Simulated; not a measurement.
# Angle-resolved view of the (111) face of fcc Pt (6-atom slab), part 2 of 3

Aim: the bands that angle-resolved photoemission would see on the (111) face of fcc Pt (6-atom slab), and the vacuum level. Spin–orbit coupling is left out of the bands unless a step names it.

What experiments report for this system:
- Work function, clean Pt(111): 5.77 eV (clean metal surface, literature; Literature value cited from prior work). Quoted in “Low-Energy Electron Reflectivity of Graphene on Copper and other Substrates”, 2013, arxiv:1303.2904.
- Core-level shift, Pt 4f7/2 surface component relative to bulk, surface at lower binding energy (clean surface): 0.35 eV (XPS, 200 eV photons; sputtered, oxygen-treated and annealed single crystal; C 1s shows some adsorbed carbon, so the surface may not be perfectly clean). “Upgrade of the SPECIES beamline at the MAX IV Laboratory”, 2021, pmc:7941297.
- Core-level shift, Pt 4f7/2 surface component, magnitude of shift to lower binding energy relative to bulk: 0.41 eV (synchrotron XPS, 125 eV photons; clean Pt(111) single crystal, sharp 1x1 LEED). “Site-dependent charge transfer at the Pt(111)-ZnPc interface and the effect of iodine”, 2014, arxiv:1404.7832.

DFT, PBEsol, plane-wave PAW, scalar-relativistic; PAW set soft_1.

So far, work function, upper face (eV): step 2 (relaxing the atoms) 5.86.

## 3. Layer-resolved bands, DOS and potential

The main run: bands along the zone's path, each state's share in the top and middle regions, the DOS and the planar potential.

File input.yaml:

```yaml
crystal:
  lattice:
    - [2.7731313745, 0.0, 0.0]
    - [1.3865656872, 2.4016022183, 0.0]
    - [0.0, 0.0, 27.3212614285]
  atoms:
    - { symbol: Pt, position: [0.0, 0.0, 0.7068896265] }
    - { symbol: Pt, position: [0.3333333333, 0.3333333333, 0.6235990271] }
    - { symbol: Pt, position: [0.6666666667, 0.6666666667, 0.54143755] }
    - { symbol: Pt, position: [0.0, 0.0, 0.45856245] }
    - { symbol: Pt, position: [0.3333333333, 0.3333333333, 0.3764009729] }
    - { symbol: Pt, position: [0.6666666667, 0.6666666667, 0.2931103735] }
kpoints:
  mp_grid: { grid: [18, 18, 1] }
scf:
  occupations: { method: fermi_dirac, width: 0.05 }
  n_extra_bands: 8
hamiltonian:
  xc: pbesol
  pseudopotentials: { kind: paw, paw: { folder: soft_1 }, xc_functional: pbe }
output:
  forces: true
  write_potential: true
  volumetric_format: []
  dos:
    projected: true
    de: 0.05
    e_range: [-30, 12]
    method: { smearing: { sigma: 0.15, scheme: gaussian } }
  eigenstates:
    kpoints:
      - [-0.33333333, 0.33333333, 0.0]
      - [-0.36666667, 0.31666667, 0.0]
      - [-0.4, 0.3, 0.0]
      - [-0.43333333, 0.28333333, 0.0]
      - [-0.46666667, 0.26666667, 0.0]
      - [0.5, 0.25, 0.0]
      # [... 40 more points ...]
      - [-0.36666667, 0.26666667, 0.0]
      - [-0.35, 0.3, 0.0]
    e_range: [-8.0, 4.0]
    unfold:
      supercell_matrix: [[1, 0, 0], [0, 1, 0], [0, 0, 1]]
      layers:
        axis: 3
        edges: [0.146704, 0.417482, 0.417582, 0.582418, 0.582518, 0.853295]
```

Started as:

```
$ dft run input.yaml --threads 8 --pin off --max-ram 22528MiB --backend cpu --events-out ev --progress --plain --runs-dir out
```

Numbers of over 12 decimals in the logs are rounded to 6 here.

Output:

```text
[...]
Crystal: 6 atoms, lattice volume = 181.958 Å³
Basis set: ecut = 420 eV, 3607 PW (Γ), exchange–correlation on 40×40×384 points (8 copies of the dense FFT grid, shifted against one another)
Bands: 62, of which v1, the nominal top of the filled ones, is band 54 counted from 1 (53 counted from 0)
Symmetry: 12 space group operations
[...]
k-points: 37 of 324
[...]
SCF iter   1: F=—  HF=-74313.380511 eV  |F-HF|=—  |Δ(HF+E_count)|=         —  Δρ=6.83e-2  dr2=1.29e1  ethr=3.10e-3  ⟨swp⟩=8.2  Hψ=9223  notcnv=0
[...]
SCF iter  11: F=-74310.814110 eV  HF=-74310.814111 eV  |F-HF|=1.88e-8  |Δ(HF+E_count)|=   4.87e-7  Δρ=3.53e-6  dr2=6.94e-8  ethr=9.26e-11  ⟨swp⟩=18.1  Hψ=19546  notcnv=0
SCF 1 converged in 11 iterations: F = -74310.814110 eV  dr2 = 6.94e-8
[...]
NSCF: frozen V_eff on 48 k-points
[...]
SCF converged after 11 iterations
Free energy (F): -74310.814110 eV
[...]
Internal energy: -74310.716227 eV  (E = F + TS)
E sigma→0 (E₀):  -74310.765169 eV
Entropy (-TS):   -0.097883 eV (-16.314 meV/atom)
Fermi energy:    8.585408 eV
[...]
--- Forces (eV/Å), atoms counted from 1 ---
  atom   1  Pt    -0.00000000    -0.00000000     0.03978164
  atom   2  Pt    -0.00000000    -0.00000000    -0.00353417
  atom   3  Pt     0.00000000     0.00000000    -0.17854767
  atom   4  Pt    -0.00000000    -0.00000000     0.17854767
  atom   5  Pt     0.00000000     0.00000000     0.00353417
  atom   6  Pt     0.00000000     0.00000000    -0.03978164
  max |Σ_I F_I| component: 3.47e-17 eV/Å
--- Band table (eV; the first three rows and the last of 37) ---
  k-point 0: bands = [... 50 lower, 6.9731, 7.3101, 7.3101, 7.8081, 7.8081, 8.3526, 8.3526, 8.5178, ... 4 higher]
  k-point 1: bands = [... 50 lower, 7.0277, 7.3191, 7.3758, 7.7426, 7.8106, 7.8955, 8.2741, 8.3557, ... 4 higher]
  k-point 2: bands = [... 50 lower, 7.0117, 7.1773, 7.3268, 7.3468, 7.8144, 7.8490, 8.3634, 8.6338, ... 4 higher]
  k-point 36: bands = [... 50 lower, 8.1644, 8.3397, 8.3397, 8.4020, 13.1318, 13.1822, 13.1822, 13.8465, ... 4 higher]
```

Run time: 8.2 s. Hardware: 8 threads of Arm Neoverse V1, shared host; peak memory 0.96 GiB; 62 s of CPU time.

Numbers from this step:

- free energy: -74310.8141 eV
- energy at zero smearing: -74310.7652 eV
- smearing term TS: 0.09788 eV
- Fermi energy: 8.585 eV
- zero of energy: Fermi level
- share of occupied states in no projected shell: 0.0146 of the occupied states in the window
- DOS at the Fermi level: 11.83 states/eV/cell
- work function, upper face: 5.827 eV
- work function, lower face: 5.827 eV

A(k,E), total over k along the path and E. Zero: Fermi level.

Values in eV⁻¹, 12 rows by 16 columns, each cell a mean:
```
 0.3  1.3  0.7  0.6  0.7  0.2  0.1  0.1  0.6  0.8  0.4  0.8  1.7  3.0  1.5  0.1
 0.1  1.4  0.9  0.8  0.8  0.7  0.1  0.3  1.0  0.5  0.9  0.5  2.1  1.6  0.3  0.1
 0.2  0.5  1.8  0.8  0.9  1.2  0.5  1.1  0.8  0.9  0.6  1.6  1.6  0.9  0.2  0.2
 1.3  2.7  3.5  1.8  1.5  1.9  3.0  2.2  2.0  2.0  2.3  5.2  6.6  4.1  2.2  1.3
 4.5  2.6  2.9  5.1  3.6  3.8  4.8  4.4  3.2  3.4  6.2  6.2  3.9  4.9  4.6  4.7
 3.3  3.6  3.8  4.4  4.7  5.4  5.7  5.6  4.9  5.3  4.8  3.0  2.5  2.9  3.3  3.3
 4.1  4.1  3.8  4.8  6.2  4.3  2.9  3.5  5.6  6.1  4.2  3.0  2.9  2.9  3.8  4.1
 4.4  4.1  4.2  4.5  6.4  9.5 11.0 10.4  8.1  5.8  5.1  4.2  3.6  3.9  4.0  4.4
 4.9  5.4  5.5  5.0  5.0  4.1  3.2  3.6  4.4  4.0  2.9  2.3  2.5  2.6  3.9  4.7
 6.0  5.1  4.8  4.6  1.8  0.5  0.4  0.4  0.9  2.7  2.9  2.3  2.0  2.9  4.7  6.0
 1.7  2.6  2.9  1.8  2.4  1.2  0.4  0.6  2.1  2.4  3.3  4.3  4.6  4.4  3.4  1.7
 0.2  0.2  0.6  1.5  1.2  2.0  2.5  2.4  1.5  1.4  2.0  2.1  2.2  1.6  0.4  0.2
```
Columns: k along the path (Å⁻¹) from 0 to 3.57; rows upwards: E (eV) from -7.7 to 3.7.

A(k,E), top over k along the path and E. Zero: Fermi level.

Ten even steps from '0' (0.01 eV⁻¹) to '9' (3.97 eV⁻¹), each cell a mean:
```
001000000000000000000000131100
001000000000000001000102311000
000100001000000010000002110000
000110000100000100000011100000
000011000010001000000110100000
000021100011011010011122100000
012223111112321111222566532100
443235423334643333236754555444
332212543234343322366432333333
112234443454445434553322233321
433332244444444445533211223234
222223456422222355343222222432
555433334554345565543222222345
333442245899999865433222223433
433345544467776543333333333234
334444444321112333321111222233
555444432100000012211111113455
443333320000000001222111123344
222322122000000012233444433322
000111111210000221122333332100
000001111122223101112222110000
000000110101110010110000000000
```
Columns: k along the path (Å⁻¹) from 0 to 3.57; rows upwards: E (eV) from -7.7 to 3.7.

A(k,E), middle over k along the path and E. Zero: Fermi level.

Values in eV⁻¹, 12 rows by 16 columns, each cell a mean:
```
0.17 0.38 0.20 0.17 0.19 0.06 0.02 0.02 0.15 0.21 0.12 0.20 0.56 1.00 0.72 0.02
0.04 0.48 0.24 0.24 0.17 0.17 0.03 0.09 0.22 0.14 0.28 0.13 0.65 0.56 0.11 0.03
0.06 0.21 0.53 0.25 0.30 0.23 0.12 0.23 0.20 0.32 0.18 0.47 0.49 0.30 0.08 0.05
0.48 1.00 1.22 0.52 0.48 0.57 0.61 0.56 0.64 0.60 0.69 1.43 2.10 1.36 0.83 0.45
1.41 0.68 0.83 1.37 0.91 0.96 1.15 1.08 0.86 0.87 1.70 2.05 1.19 1.42 1.35 1.47
0.96 1.06 1.13 1.42 1.24 1.61 2.14 1.86 1.28 1.50 1.60 0.86 0.72 0.80 0.93 0.99
1.16 1.24 1.25 1.53 1.93 1.26 0.81 1.04 1.60 1.74 1.07 0.92 0.92 0.97 1.11 1.12
1.12 1.06 0.95 1.31 2.18 3.17 3.47 3.33 2.89 2.15 2.00 1.62 1.34 1.35 1.24 1.16
1.36 1.65 1.82 1.59 1.97 1.97 1.70 1.83 1.94 1.48 1.04 0.83 0.90 1.03 1.30 1.34
2.61 1.92 1.81 1.90 0.72 0.20 0.14 0.16 0.39 1.00 0.86 0.57 0.48 0.66 1.50 2.56
0.93 1.41 1.34 0.68 0.77 0.21 0.09 0.12 0.50 0.86 1.21 1.43 1.43 1.64 1.66 0.95
0.09 0.11 0.33 0.63 0.44 0.76 0.71 0.74 0.65 0.45 0.92 1.13 1.22 0.88 0.19 0.09
```
Columns: k along the path (Å⁻¹) from 0 to 3.57; rows upwards: E (eV) from -7.7 to 3.7.

Peaks of A(k,E) at the labelled points: for each region the eleven nearest the zero at most, each over 6 % of that point's highest, and the highest may be left out; weight and spread sum the levels within three half widths or 0.3 eV, so near peaks share levels. Peaks of the spectral function, the first 40 of 83 rows:

```csv
point,weight on,E (eV),A (1/eV),weight near the peak,rms spread of levels (eV)
K,total,-5.76,7.293,4,0.18
K,total,-5.3,7.842,6,0.203
K,total,-4.88,7.393,7,0.272
K,total,-4.58,6.206,5,0.176
K,total,-3.92,6.8,4,0.124
K,total,-2.96,8.643,4,0.037
K,total,-2.02,7.329,5,0.189
K,total,-1.66,5.471,5,0.189
K,total,-0.24,7.856,6,0.155
K,top,-5.76,1.5,0.865,0.199
K,top,-5.3,2.388,1.901,0.215
K,top,-4.86,2.64,2.516,0.277
K,top,-4.58,2.598,1.872,0.16
K,top,-3.9,1.939,1.103,0.124
K,top,-2.96,4.148,1.98,0.037
K,top,-2.02,1.653,1.505,0.185
K,top,-1.64,2.287,1.505,0.185
K,top,-0.52,2.493,2.023,0.157
K,top,-0.26,2.424,2.023,0.157
K,middle,-5.76,4.289,2.268,0.157
K,middle,-5.3,3.062,2.196,0.178
K,middle,-5.02,2.745,2.359,0.224
K,middle,-3.92,2.937,1.794,0.124
K,middle,-2.04,4.047,1.989,0.095
K,middle,-0.24,3.015,1.953,0.147
Γ,total,-7.58,2.683,3,0.198
Γ,total,-7.18,4.481,3,0.198
Γ,total,-3.72,14.62,11,0.171
Γ,total,-3.12,11.18,7,0.181
Γ,total,-2.08,3.701,3,0.195
Γ,total,-1.64,9.211,6,0.18
Γ,total,-1.28,6.226,6,0.18
Γ,total,-0.78,5.544,2,0
Γ,total,-0.04,7.915,6,0.21
Γ,total,0.36,3.44,4,0.176
Γ,top,-7.18,1.97,1.058,0.143
Γ,top,-3.6,4.492,3.363,0.212
Γ,top,-3.1,4.927,3.025,0.172
Γ,top,-2.1,1.137,0.533,0.202
Γ,top,-1.62,2.475,1.812,0.178
```

The DOS has structure finer than the step of the table below, so its rows give means over 0.5 eV, whole bins alone (the curve runs from -11.9 to 5.22 eV). Peaks (eV: height): total -3.48: 12.6, -2.98: 11.9, -2.08: 10.1, -0.07: 12.2; Pt 5d -3.48: 11.7, -2.98: 11.1, -2.08: 9.49, -0.07: 11.7; Pt 6s -7.58: 1.29, -7.08: 1.59, -6.67: 1.62, 2.12: 0.988; Pt 6p* 2.83: 0.692, 3.33: 0.892, 3.83: 0.864, 4.83: 1.04.

* holds the states left over by the projection beside any projected weight of its own. Table of DOS by E, zero at the Fermi level; means over each step; values in states/eV/cell:

```csv
E (eV),total,Pt 5d,Pt 6s,Pt 6p*
-11.0,0,0,0,0
-10.5,0.00200,0,0.00199,8.6e-6
-10.0,0.134,3.0e-4,0.133,7.8e-4
-9.5,0.260,0.00259,0.255,0.00257
-9.0,0.442,0.0110,0.425,0.00593
-8.5,0.518,0.0294,0.481,0.00847
-8.0,0.803,0.0895,0.699,0.0144
-7.5,1.45,0.442,0.981,0.0224
-7.0,3.45,2.00,1.41,0.0365
-6.5,6.05,4.55,1.45,0.0533
-6.0,7.31,6.21,1.03,0.0691
-5.5,6.88,6.20,0.607,0.0819
-5.0,6.39,6.05,0.231,0.108
-4.5,7.97,7.54,0.296,0.134
-4.0,8.79,8.18,0.434,0.177
-3.5,11.7,10.9,0.531,0.224
-3.0,10.5,9.80,0.485,0.228
-2.5,7.18,6.57,0.403,0.207
-2.0,9.06,8.46,0.398,0.205
-1.5,8.22,7.77,0.298,0.155
-1.0,7.98,7.50,0.324,0.157
-0.5,9.00,8.55,0.320,0.132
0.0,10.8,10.2,0.417,0.127
0.5,3.60,3.07,0.416,0.113
1.0,2.09,1.15,0.674,0.267
1.5,1.42,0.645,0.553,0.226
2.0,2.07,0.746,0.798,0.522
2.5,1.66,0.493,0.701,0.470
3.0,1.66,0.388,0.657,0.616
3.5,1.92,0.354,0.790,0.772
4.0,1.47,0.225,0.562,0.687
4.5,1.49,0.169,0.666,0.653
```

This run's widths, added to any smearing of the DOS itself: Gaussian 0.35 eV, Lorentzian 0.05 eV plus 0.03 an eV of depth. Intensity against binding energy, zero at the Fermi level; values in % of the maximum within 13 eV:

```csv
binding energy (eV),21.2 eV,40.8 eV,1486.7 eV,2984.3 eV,5950 eV
-1,1.06,1.08,1.06,1.06,1.06
0,54.1,53.8,54.1,54.1,53.9
1,74.1,78.0,73.2,73.0,72.8
2,80.3,82.5,79.7,79.6,79.5
3,93.7,99.1,92.4,92.2,92.1
4,78.4,76.4,78.8,78.9,79.0
5,58.4,57.0,58.7,58.7,58.8
6,55.2,51.7,56.8,57.3,58.5
7,20.0,17.2,21.9,22.6,24.5
8,2.80,2.38,3.64,3.98,5.11
9,0.976,0.819,1.45,1.65,2.31
10,0.490,0.433,0.658,0.727,0.958
11,0.305,0.288,0.330,0.339,0.370
```

Maxima picked by a test of local sharpness, so broad peaks and shoulders can be missing; peaks within 0.45 eV of a curve's cut are left out. Valence peaks, by row:

```csv
photon energy (eV),binding energy (eV),height (% of the maximum within 13 eV),main shell,its share (%)
21.2,5.7,61.16,Pt 5d,99.46
21.2,3.5,100,Pt 5d,99.55
21.2,2.05,81.21,Pt 5d,99.51
21.2,1.35,78.77,Pt 5d,99.58
21.2,0.3,89.61,Pt 5d,99.7
40.8,5.7,58.99,Pt 5d,99.96
40.8,3.45,100,Pt 5d,99.95
40.8,3.05,99.78,Pt 5d,99.95
40.8,2.1,83.55,Pt 5d,99.94
40.8,1.35,83.38,Pt 5d,99.95
40.8,0.3,91.73,Pt 5d,99.97
1487,5.75,62.26,Pt 5d,97.95
1487,3.5,100,Pt 5d,99.17
1487,2.05,80.58,Pt 5d,99.2
1487,1.35,77.6,Pt 5d,99.31
1487,0.3,89.01,Pt 5d,99.4
2984,5.75,62.59,Pt 5d,97.29
2984,3.5,100,Pt 5d,98.89
2984,2.05,80.48,Pt 5d,98.93
2984,1.35,77.38,Pt 5d,99.07
2984,0.25,88.86,Pt 5d,99.22
5950,5.75,63.5,Pt 5d,95.04
5950,3.5,100,Pt 5d,97.96
5950,2.05,80.4,Pt 5d,98.03
5950,1.35,77.17,Pt 5d,98.3
5950,0.25,88.58,Pt 5d,98.56
```

The planar mean, electrostatic potential oscillates, so the rows of the table below give means over windows of 2.28 Å about each position, cut where the curve ends. Its maxima inside the range that stand out by 2 % of the span (Å: eV): 9.1: 0.0160, 11.4: -0.519, 13.7: -0.339, 15.9: -0.519, 18.2: 0.0160. Its minima: 8.0: -23.2, 10.2: -23.5, 12.5: -23.6, 14.8: -23.6, 17.1: -23.5, 19.4: -23.2.

From the Fermi level. Planar mean, electrostatic potential against z; means over each step:

z (Å), planar mean, electrostatic potential (eV) and a bar from the least value:
```
     1.14        5.8 ##############################
     3.42        5.8 ##############################
     5.70        5.4 #############################
     7.98      -11.2 #
    10.26      -11.9 
    12.54      -12.0 
    14.82      -12.0 
    17.10      -11.9 
    19.38      -11.2 #
    21.66        5.4 #############################
    23.94        5.8 ##############################
    26.22        5.8 ##############################
```

Shapes are the site's partial DOS without matrix elements, which overweights lines from ligand s bands. Table of intensity, Pt L-beta5 by emission energy less the core level's binding energy, zero at the Fermi level; read off at these points:

```csv
emission energy less the core level's binding energy (eV),"intensity, Pt L-beta5 (% of the unpolarised maximum)"
-11.750,14.3
-11.500,15.2
-11.250,16.2
-11.000,17.2
-10.750,18.4
-10.500,19.7
-10.250,21.1
-10.000,22.7
-9.750,24.4
-9.500,26.2
-9.250,28.3
-9.000,30.6
-8.750,33.1
-8.500,35.8
-8.250,38.8
-8.000,42.0
-7.750,45.4
-7.500,49.0
-7.250,52.8
-7.000,56.7
-6.750,60.7
-6.500,64.8
-6.250,68.8
-6.000,72.8
-5.750,76.6
-5.500,80.2
-5.250,83.7
-5.000,86.9
-4.750,89.9
-4.500,92.5
-4.250,94.8
-4.000,96.7
-3.750,98.2
-3.500,99.3
-3.250,99.9
-3.075,100.0
-3.000,100.0
-2.750,99.6
-2.500,98.9
-2.250,97.6
-2.000,96.0
-1.750,93.9
-1.500,91.4
-1.250,88.5
-1.000,85.2
-0.750,81.5
-0.500,77.5
-0.250,73.3
0.000,68.8
0.250,64.3
0.500,59.8
0.750,55.4
1.000,51.1
1.250,47.1
```

The spectra weight each projected shell by its atomic cross section (Dirac–Hartree–Slater) and angular factor, for linear light with the analyser at 0° from the polarisation. Broadening, on top of any smearing of the DOS itself: a Gaussian of 0.35 eV and a Lorentzian of 0.05 eV plus 0.03 times the binding energy (full widths), Fermi edge at 300 K. Each atom is damped by exp[−depth/(λ cos θ)], θ = 30° from the normal, λ from the universal curve. Curves are cut 10 eV under the photon energy, above any shell that the free atom's threshold puts out of reach, or at the lower edge of the window: 11.2 eV at 21.2 eV, 11.9 eV at 40.8 eV, 11.9 eV at 1486.7 eV, 11.9 eV at 2984.3 eV and 11.9 eV at 5950 eV. A star in tables and legends marks shells that hold the states left over by the projection (1.5 % of the filled ones), a stand-in for orbitals that the files don't project on. Dipole terms alone, which is rough above 3 keV; no background, satellites or final-state effects.

How the area divides among the shells (%):

```csv
shell,21.2 eV,40.8 eV,1486.7 eV,2984.3 eV,5950 eV
Pt 6s,0.3,0.0,1.6,2.1,3.9
Pt 5d,99.4,99.9,98.4,97.8,96.0
```

Regions along c: top from 15.9 to 23.3 Å, middle from 11.4 to 15.9 Å.

States with weight above 0.08 nearest the zero at K of the zone, within the window kept, -8.0 to 4.0 eV (levels that the program groups as degenerate share a row):

```csv
E (eV),"weight, total","weight, top","weight, middle"
-3.00,2.00,0.99,0.02
-2.93,1.00,0.50,0.01
-2.92,1.00,0.49,0.01
-2.04,1.00,0.03,0.94
-2.02,2.00,0.54,0.93
-1.65,2.00,0.94,0.12
-0.57,2.00,0.74,0.53
-0.42,1.00,0.42,0.16
-0.25,2.00,0.46,1.08
-0.18,1.00,0.41,0.18
```

States with weight above 0.08 nearest the zero at Γ of the zone, within the window kept, -8.0 to 4.0 eV (levels that the program groups as degenerate share a row):

```csv
E (eV),"weight, total","weight, top","weight, middle"
-3.07,2.00,0.93,0.15
-2.10,1.00,0.32,0.36
-1.69,2.00,0.21,1.57
-1.61,2.00,0.75,0.50
-1.27,2.00,0.85,0.30
-0.78,2.00,0.60,0.80
-0.23,2.00,0.95,0.10
-0.07,1.00,0.46,0.07
0.02,2.00,0.67,0.67
0.39,1.00,0.43,0.14
```

States with weight above 0.08 nearest the zero at M of the zone, within the window kept, -8.0 to 4.0 eV (levels that the program groups as degenerate share a row):

```csv
E (eV),"weight, total","weight, top","weight, middle"
-0.49,1.00,0.36,0.28
-0.48,1.00,0.46,0.08
-0.05,1.00,0.28,0.43
-0.02,1.00,0.32,0.35
0.04,1.00,0.09,0.81
0.12,1.00,0.29,0.41
0.23,1.00,0.41,0.18
0.36,1.00,0.24,0.53
0.56,1.00,0.35,0.29
0.59,1.00,0.50,0.00
```

The largest force component on a free atom is 0.040 eV/Å, a little over the usual target of 0.03 eV/Å. At the Fermi level the DOS is 11.83 states/eV a cell, and on the broadened curves Pt 5d holds 95 % of the total there.

(Continued in part 3 of 3.)

[Logs are printed without paths, hosts, clocks, repeated set-up lines and the standing remarks that a program may print on its own settings, such as how far it seeks lower states.]

[Hosts, paths, dates, database ids (printed as entryN), source tags and the programs' standing remarks are cut or masked in the printed files.]

[Maps of the electrostatic potential energy from the program leave out the sawtooth potential of an applied field or a dipole correction, so their vacuum need not be flat; work functions include it.]
